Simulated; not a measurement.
# Collinear magnetic orders of CaMgNi4

Does CaMgNi4 prefer parallel or opposed moments?

Main program and level: unnamed code; PBEsol; plane-wave spin-polarised DFT, collinear, default PAW files, self-consistent single point.

## (1) Set-up

It takes space group F-43m (No. 216, cubic). Conventional cell: a = 6.944 Å, b = 6.944 Å, c = 6.944 Å, α = 90.00°, β = 90.00°, γ = 90.00°. Ca has 12 Ni at 2.88 Å and 4 Mg at 3.01 Å nearest. Nearest to Mg lie 12 Ni at 2.88 Å and 4 Ca at 3.01 Å. Nearest to Ni lie 6 Ni at 2.44 to 2.47 Å and 3 Mg at 2.88 Å and 3 Ca at 2.88 Å. Farther neighbours are not listed.

## (2) Start 1: ferro ++++

The first start has every moment pointing the same way.

input.yaml reads:

```yaml
crystal:
  lattice:
    - [0.0, 3.4720669199, 3.4720669199]
    - [3.4720669199, 0.0, 3.4720669199]
    - [3.4720669199, 3.4720669199, 0.0]
  atoms:
    - { symbol: Ca, position: [0.5, 0.5, 0.5] }
    - { symbol: Mg, position: [0.75, 0.75, 0.75] }
    - { symbol: Ni, position: [0.12405621, 0.12405621, 0.12405621], spin: 1.0 }
    - { symbol: Ni, position: [0.62783138, 0.12405621, 0.12405621], spin: 1.0 }
    - { symbol: Ni, position: [0.12405621, 0.62783138, 0.12405621], spin: 1.0 }
    - { symbol: Ni, position: [0.12405621, 0.12405621, 0.62783138], spin: 1.0 }
magnetization:
  spin_polarized: true
kpoints:
  mp_grid: { grid: [12, 12, 12] }
hamiltonian:
  xc: pbesol
scf:
  occupations: { method: fermi_dirac, width: 0.05 }
checkpoint:
  write: ground.run
  compress: false
  write_wavefunctions: false
  write_every: 100000
```

Started as:

```bash
dft run input.yaml --threads 4 --pin off --max-ram 8192MiB --backend cpu --events-out ev --progress --plain --runs-dir out
```

Numbers of over 12 decimals in the logs are rounded to 6 here.

The log of the run:

```text
Engine: dft, x86_64-unknown-linux-gnu
Pseudopotentials: kind: paw
Pseudopotential: Ca, paw, valence charge 10, recommended cutoff 420 eV (normal), Ca.paw
Pseudopotential: Mg, paw, valence charge 10, recommended cutoff 420 eV (normal), Mg.paw
Pseudopotential: Ni, paw, valence charge 18, recommended cutoff 420 eV (normal), Ni.paw
Functional definition: PBEsol
  exchange = pbesol_x
  correlation = pbesol_c
Crystal: 6 atoms, lattice volume = 83.713 Å³
Basis set: ecut = 420 eV, 1639 PW (Γ)
Bands: 58, of which v1, the nominal top of the filled ones, is band 46 counted from 1 (45 counted from 0)
Symmetry: 24 space group operations
Space group: F-43m (ITA 216), of the structure as read, at distance tolerance 4.4e-5 Å
Magnetic group: BNS 216.74 (UNI 1576), of the structure as read, at distance tolerance 4.4e-5 Å
k-points: 72 of 1728 (time reversal used)
Non-local potential: Ca, projectors of the file, l = 0: 3, l = 1: 2, l = 2: 2
Non-local potential: Mg, projectors of the file, l = 0: 3, l = 1: 2, l = 2: 1
Non-local potential: Ni, projectors of the file, l = 0: 3, l = 1: 2, l = 2: 3, l = 3: 1
PAW form: soft (Blöchl's): semilocal exchange-correlation on the pseudo side does not see the compensation charge
PAW frozen core: Ca, regenerated for the run's functional, and the local potential with it (the file was generated under x = pbe(κ = 0.804, μ = 0.219515), c = pbe(β = 0.066725))
PAW frozen core: Mg, regenerated for the run's functional, and the local potential with it (the file was generated under x = pbe(κ = 0.804, μ = 0.219515), c = pbe(β = 0.066725))
PAW frozen core: Ni, regenerated for the run's functional, and the local potential with it (the file was generated under x = pbe(κ = 0.804, μ = 0.219515), c = pbe(β = 0.066725))
PAW one-centre angular grid: Ca, 110 points (default); XC on 64 Gauss nodes
PAW one-centre angular grid: Mg, 110 points (default); XC on 64 Gauss nodes
PAW one-centre angular grid: Ni, 590 points (default); XC on 64 Gauss nodes
Initial density: superposition of atomic densities (chi_scale 0.1, normalization cell, long waves kept (reshape's long-wave potential 0.00 eV rms))
Starting moments: Σ|m| = 4 μB on 4 of 6 sites
Initial wavefunctions: pseudopotential atomic-orbital guess
Functional: x = pbesol(κ = 0.804, μ = 0.123457), c = pbesol(β = 0.046)
SCF iter   1: F=—  HF=-26927.359766 eV  |F-HF|=—  |Δ(HF+E_count)|=         —  Δρ=1.10e-1 (↑1.10e-1 ↓4.14e-2)  dr2=1.33e1  dr2_m=1.33e0  M=1.940 μB ∫|m|=2.339 μB  β_m=0.30  ethr=3.10e-3  ⟨swp⟩=7.7  Hψ=35486  notcnv=0  defer=62
Mixer restart at iter 1: flushing history
preconditioner: auto → Kerker (q_TF=auto, 2.772 Å⁻¹)  [metal: Δε(μ)=0.007 eV  Ē_g=8.337 eV  σ=0.050 eV  W_gap=0.03  n_scr=26 (ndim 8)  ℏωp=28.7 eV  f_vac=0.000  D(μ)=6.26/eV (n_scr^D=64)]
spin=Collinear: Kerker preconditioning applied to the charge; magnetization (m = ρ↑ − ρ↓) channel mixes plain (no charge-response kernel on spin).
SCF iter   2: F=—  HF=-26922.845044 eV  |F-HF|=—  |Δ(HF+E_count)|=    4.51e0  Δρ=5.45e-2 (↑2.81e-2 ↓5.45e-2)  dr2=1.58e0  dr2_m=1.10e0  M=1.660 μB ∫|m|=1.943 μB  β_m=0.31  ethr=3.10e-3  ⟨swp⟩=2.6  Hψ=15819  notcnv=0  defer=547
SCF iter   3: F=—  HF=-26924.278513 eV  |F-HF|=—  |Δ(HF+E_count)|=    1.43e0  Δρ=4.52e-2 (↑2.60e-2 ↓4.52e-2)  dr2=1.14e0  dr2_m=8.62e-1  M=1.434 μB ∫|m|=1.689 μB  β_m=0.16  ethr=1.72e-3  ⟨swp⟩=2.9  Hψ=14168  notcnv=0  defer=562
SCF iter   4: F=—  HF=-26925.425576 eV  |F-HF|=—  |Δ(HF+E_count)|=    1.15e0  Δρ=4.04e-2 (↑2.00e-2 ↓4.04e-2)  dr2=1.01e0  dr2_m=6.29e-1  M=1.204 μB ∫|m|=1.419 μB  β_m=0.30  ethr=1.23e-3  ⟨swp⟩=2.0  Hψ=9377  notcnv=0  defer=562
SCF iter   5: F=—  HF=-26926.906113 eV  |F-HF|=—  |Δ(HF+E_count)|=    1.48e0  Δρ=2.19e-2 (↑2.19e-2 ↓8.03e-3)  dr2=3.06e-1  dr2_m=1.32e-1  M=0.706 μB ∫|m|=0.816 μB  β_m=0.79  ethr=1.09e-3  ⟨swp⟩=3.0  Hψ=13882  notcnv=0  defer=558
SCF iter   6: F=—  HF=-26926.795891 eV  |F-HF|=—  |Δ(HF+E_count)|=   1.10e-1  Δρ=9.12e-3 (↑9.12e-3 ↓4.47e-3)  dr2=9.31e-2  dr2_m=5.43e-3  M=0.258 μB ∫|m|=0.297 μB  β_m=0.90  ethr=3.33e-4  ⟨swp⟩=2.7  Hψ=13830  notcnv=0  defer=568
SCF iter   7: F=—  HF=-26926.807457 eV  |F-HF|=—  |Δ(HF+E_count)|=   1.16e-2  Δρ=4.40e-3 (↑4.40e-3 ↓3.89e-3)  dr2=5.02e-2  dr2_m=1.56e-4  M=0.102 μB ∫|m|=0.118 μB  β_m=0.95  ethr=1.01e-4  ⟨swp⟩=2.0  Hψ=11976  notcnv=0  defer=568
SCF iter   8: F=—  HF=-26926.815990 eV  |F-HF|=—  |Δ(HF+E_count)|=   8.53e-3  Δρ=2.14e-3 (↑2.14e-3 ↓1.65e-3)  dr2=1.10e-2  dr2_m=9.09e-5  M=0.084 μB ∫|m|=0.095 μB  β_m=0.97  ethr=5.45e-5  ⟨swp⟩=2.2  Hψ=11787  notcnv=0  defer=568
SCF iter   9: F=—  HF=-26926.816274 eV  |F-HF|=—  |Δ(HF+E_count)|=   2.84e-4  Δρ=6.35e-4 (↑6.35e-4 ↓2.33e-4)  dr2=4.64e-4  dr2_m=4.74e-5  M=0.055 μB ∫|m|=0.062 μB  β_m=0.99  ethr=1.19e-5  ⟨swp⟩=2.1  Hψ=12067  notcnv=0  defer=568
SCF iter  10: F=—  HF=-26926.816223 eV  |F-HF|=—  |Δ(HF+E_count)|=   5.07e-5  Δρ=2.81e-4 (↑2.20e-4 ↓2.81e-4)  dr2=1.97e-5  dr2_m=4.52e-5  M=0.029 μB ∫|m|=0.033 μB  β_m=0.99  ethr=5.04e-7  ⟨swp⟩=2.0  Hψ=10533  notcnv=0  defer=568
SCF iter  11: F=—  HF=-26926.816231 eV  |F-HF|=—  |Δ(HF+E_count)|=   7.75e-6  Δρ=1.46e-4 (↑1.46e-4 ↓9.66e-5)  dr2=5.51e-5  dr2_m=6.74e-7  M=0.007 μB ∫|m|=0.008 μB  β_m=1.00  ethr=2.14e-8  ⟨swp⟩=2.1  Hψ=14565  notcnv=0  defer=568
SCF iter  12: F=—  HF=-26926.816232 eV  |F-HF|=—  |Δ(HF+E_count)|=   1.23e-6  Δρ=6.41e-5 (↑6.41e-5 ↓5.01e-5)  dr2=1.39e-5  dr2_m=7.73e-8  M=-0.002 μB ∫|m|=0.002 μB  β_m=0.94  ethr=2.14e-8  ⟨swp⟩=2.0  Hψ=14472  notcnv=0  defer=568
SCF iter  13: F=—  HF=-26926.816233 eV  |F-HF|=—  |Δ(HF+E_count)|=   6.44e-7  Δρ=9.18e-5 (↑9.18e-5 ↓8.82e-5)  dr2=2.21e-5  dr2_m=1.01e-8  M=-0.000 μB ∫|m|=0.000 μB  β_m=0.66  ethr=1.51e-8  ⟨swp⟩=1.8  Hψ=11430  notcnv=0  defer=568
SCF iter  14: F=—  HF=-26926.816229 eV  |F-HF|=—  |Δ(HF+E_count)|=   4.12e-6  Δρ=1.98e-5 (↑1.98e-5 ↓1.44e-5)  dr2=7.66e-7  dr2_m=1.17e-8  M=0.001 μB ∫|m|=0.001 μB  β_m=0.64  ethr=1.51e-8  ⟨swp⟩=2.0  Hψ=11340  notcnv=0  defer=568
SCF iter  15: F=—  HF=-26926.816229 eV  |F-HF|=—  |Δ(HF+E_count)|=   4.84e-7  Δρ=5.77e-6 (↑5.77e-6 ↓2.43e-6)  dr2=3.73e-8  dr2_m=3.87e-9  M=0.001 μB ∫|m|=0.001 μB  β_m=0.82  ethr=8.33e-10  ⟨swp⟩=2.0  Hψ=11392  notcnv=0  defer=568
SCF iter  16: F=—  HF=-26926.816229 eV  |F-HF|=—  |Δ(HF+E_count)|=   4.07e-8  Δρ=1.61e-6 (↑1.61e-6 ↓5.53e-7)  dr2=2.13e-9  dr2_m=3.75e-10  M=0.000 μB ∫|m|=0.000 μB  β_m=0.91  ethr=4.06e-11  ⟨swp⟩=2.0  Hψ=11715  notcnv=0  defer=568
SCF iter  17: F=-26926.816229 eV  HF=-26926.816229 eV  |F-HF|=5.37e-9  |Δ(HF+E_count)|=  8.99e-10  Δρ=1.45e-6 (↑1.41e-6 ↓1.45e-6)  dr2=5.77e-9  dr2_m=4.46e-13  M=0.000 μB ∫|m|=0.000 μB  ethr=2.32e-12  ⟨swp⟩=1.3  Hψ=23701  notcnv=0
SCF 1 converged in 17 iterations: F = -26926.816229 eV  dr2 = 5.77e-9
  greatest PAW one-centre occupation: 1.001 electrons in one spin orbital (limit 2), on the Ni atom at site 4 (counted from 0), in its partial waves of l = 1
WARN: the starting moments were not kept: the SCF closed with an absolute magnetisation of 1.3e-5 μB, where they sum to 4 μB in size (4 sites). That is at most 0.1 of that sum. Measured as dr2_m measures the in/out step, that magnetisation stands 1.1e-10 eV from none, at or under the dr2_threshold of 1.0e-7 eV: it is no larger than a step whose dr2_m would equal this threshold. The system may hold no moment; this SCF [...]
SCF converged after 17 iterations
Magnetization: 0.0000 μB (46.0000 up, 46.0000 down)
Absolute magnetization: 0.0000 μB (∫|ρ↑−ρ↓|, with the PAW one-centre terms)
Spin contamination: 0.0000 ħ² per cell (⟨S²⟩ above its minimum at these occupations)
Per-site moments (μB) at R_I (Å): [(-9.890942712116034e-8, 1.188364), (5.3427686253098315e-8, 1.186734), (3.246647155292711e-6, 1.005091), (3.2466471549971358e-6, 1.005091), (3.2466471549151595e-6, 1.005091), (3.2466471552390916e-6, 1.005091)]
Free energy (F): -26926.816229 eV
Harris-Foulkes:  -26926.816229 eV  (|F-HF|=5.37e-9)
Internal energy: -26926.754850 eV  (E = F + TS)
E sigma→0 (E₀):  -26926.785540 eV
Entropy (-TS):   -0.061380 eV (-10.230 meV/atom)
Fermi energy:    13.384115 eV
--- Per-component energies (eV) ---
  E_band       = -1794.113846
  E_kinetic    = 1494.431069
  E_local      = -18866.399531  (includes V_loc(G=0)·N_el)
  E_nonlocal   = 2711.217785
  E_hartree    = 7854.627245
  E_xc         = -503.629880
  E_vxc        = -646.478306  (∫ρ·V_xc dr)
  E_paw        = -7503.231435  (= ΣΔE_a)
  E_vpaw       = -2196.128960  (= ΣTr[D̂ρ^β])
  E_aug_tail   = 0.002065  (compensation charges beyond the density's cutoff)
  E_ewald      = -12114.738980
  E_core_change = 0.966812  (= ΣΔE_core)
  E_smearing   = -0.061380  (= −TS)
  E_closure    = -0.000000  (closes the sum)
  Σ components = -26926.816229   (vs F -26926.816229, Δ=0.00e0)
```

It took 27 s on 4 threads of Intel Xeon Platinum 8259CL at 2.50GHz (Skylake/Cascade Lake), shared host; peak memory 0.79 GiB; 1.7 min of CPU time.

The site moment vanishes on all atoms.

The run ends non-magnetic by the rule used here (no moment over 0.15 μB; the largest is 0.000).

## (3) Order 2, typed as antiferro ++−−

Now an order with opposed moments, at the same cutoff and smearing.

input.yaml, the sections that differ from step 2:

```yaml
crystal:
  lattice:
    - [0.0, 3.4720669199, 3.4720669199]
    - [3.4720669199, 0.0, 3.4720669199]
    - [3.4720669199, 3.4720669199, 0.0]
  atoms:
    - { symbol: Ca, position: [0.5, 0.5, 0.5] }
    - { symbol: Mg, position: [0.75, 0.75, 0.75] }
    - { symbol: Ni, position: [0.12405621, 0.12405621, 0.12405621], spin: 1.0 }
    - { symbol: Ni, position: [0.62783138, 0.12405621, 0.12405621], spin: 1.0 }
    - { symbol: Ni, position: [0.12405621, 0.62783138, 0.12405621], spin: -1.0 }
    - { symbol: Ni, position: [0.12405621, 0.12405621, 0.62783138], spin: -1.0 }
# magnetization, kpoints, hamiltonian, scf, checkpoint: as in step 2
```

The log of the run:

```text
[...]
Crystal: 6 atoms, lattice volume = 83.713 Å³
Basis set: ecut = 420 eV, 1639 PW (Γ)
Bands: 58, of which v1, the nominal top of the filled ones, is band 46 counted from 1 (45 counted from 0)
Symmetry: 4 space group operations
[...]
k-points: 280 of 1728 (time reversal used)
[...]
Starting moments: Σ|m| = 4 μB on 4 of 6 sites
Starting magnetic order: altermagnet, d-wave, planar spin-momentum locking; spin-degenerate planes through Γ normal to [1 -1 1], [1 1 -1] of the run's lattice
[...]
SCF iter   1: F=—  HF=-26927.534233 eV  |F-HF|=—  |Δ(HF+E_count)|=         —  Δρ=1.04e-1 (↑1.04e-1 ↓1.04e-1)  dr2=1.32e1  dr2_m=4.37e0  M=-0.001 μB ∫|m|=1.027 μB  β_m=0.30  ethr=3.10e-3  ⟨swp⟩=6.9  Hψ=134140  notcnv=0  defer=534
[...]
SCF iter  15: F=-26926.816229 eV  HF=-26926.816229 eV  |F-HF|=5.03e-8  |Δ(HF+E_count)|=   8.91e-9  Δρ=4.82e-6 (↑4.82e-6 ↓4.71e-6)  dr2=5.74e-8  dr2_m=7.47e-12  M=0.000 μB ∫|m|=0.000 μB  ethr=8.94e-11  ⟨swp⟩=1.9  Hψ=79498  notcnv=0
SCF 1 converged in 15 iterations: F = -26926.816229 eV  dr2 = 5.74e-8
[...]
SCF converged after 15 iterations
Magnetization: 0.0001 μB (46.0000 up, 46.0000 down)
Absolute magnetization: 0.0001 μB (∫|ρ↑−ρ↓|, with the PAW one-centre terms)
[...]
Per-site moments (μB) at R_I (Å): [(-5.018350372002577e-7, 1.188364), (2.399894801092076e-7, 1.186734), (1.3878443064615144e-5, 1.005091), (1.3878443064492972e-5, 1.005091), (1.4401343511151817e-5, 1.005091), (1.4401343511326533e-5, 1.005091)]
Free energy (F): -26926.816229 eV
[...]
Internal energy: -26926.754848 eV  (E = F + TS)
E sigma→0 (E₀):  -26926.785539 eV
Entropy (-TS):   -0.061381 eV (-10.230 meV/atom)
Fermi energy:    13.384148 eV
[...]
--- Band table (eV; the first three rows and the last of 560) ---
  k-point 0 ↑: bands = [... 42 lower, 13.6353, 13.6353, 13.6354, 13.8908, 13.8908, 13.8908, 14.2362, 15.1358, ... 8 higher]
  k-point 1 ↑: bands = [... 42 lower, 13.4170, 13.4170, 13.6353, 13.6356, 14.0620, 14.0620, 14.2447, 15.2355, ... 8 higher]
  k-point 2 ↑: bands = [... 42 lower, 13.0249, 13.1426, 13.1427, 13.6353, 14.2636, 14.2636, 14.2885, 15.4711, ... 8 higher]
  k-point 279 ↓: bands = [... 42 lower, 12.4463, 12.4907, 12.9360, 12.9586, 13.3580, 13.5208, 15.7467, 16.7935, ... 8 higher]
```

Wall time 4.1 min (4 threads); peak memory 2.7 GiB.

The site moment vanishes on all atoms.

The run ends non-magnetic by the rule used here (no moment over 0.15 μB; the largest is 0.000).

## (4) Outcome

```json
{
  "lowest state found": "non-magnetic",
  "starts that kept a moment": "0 of 2"
}
```

**Reading.** None of the 2 starts keeps a moment, so these runs find no magnetism at this level; orders in larger cells may still exist. The runs' energies spread over under 0.001 meV an atom.

What this leaves open: Only free energies at a smearing of 0.05 eV are compared; with states at the Fermi level the differences shift at zero width. Only 1 distinct end states were reached, which is no proof of the ground state: further patterns and wavevectors are not in the ranking. The cell is a computed entry of a database, at its computed volume; whether it is the phase that this substance takes at low temperature was not checked, so the results belong to this structure alone.

[Logs and program files are shortened in this print: banners, set-up blocks, solver, clock and traceback lines can be left out without a mark of their own.]

[Logs are printed without paths, hosts, clocks, repeated set-up lines and the standing remarks that a program may print on its own settings, such as how far it seeks lower states.]

[Hosts, paths, dates, database ids (printed as entryN), source tags and the programs' standing remarks are cut or masked in the printed files.]

[Where a cell is said to come from a database of computed structures, the database is the Materials Project.]
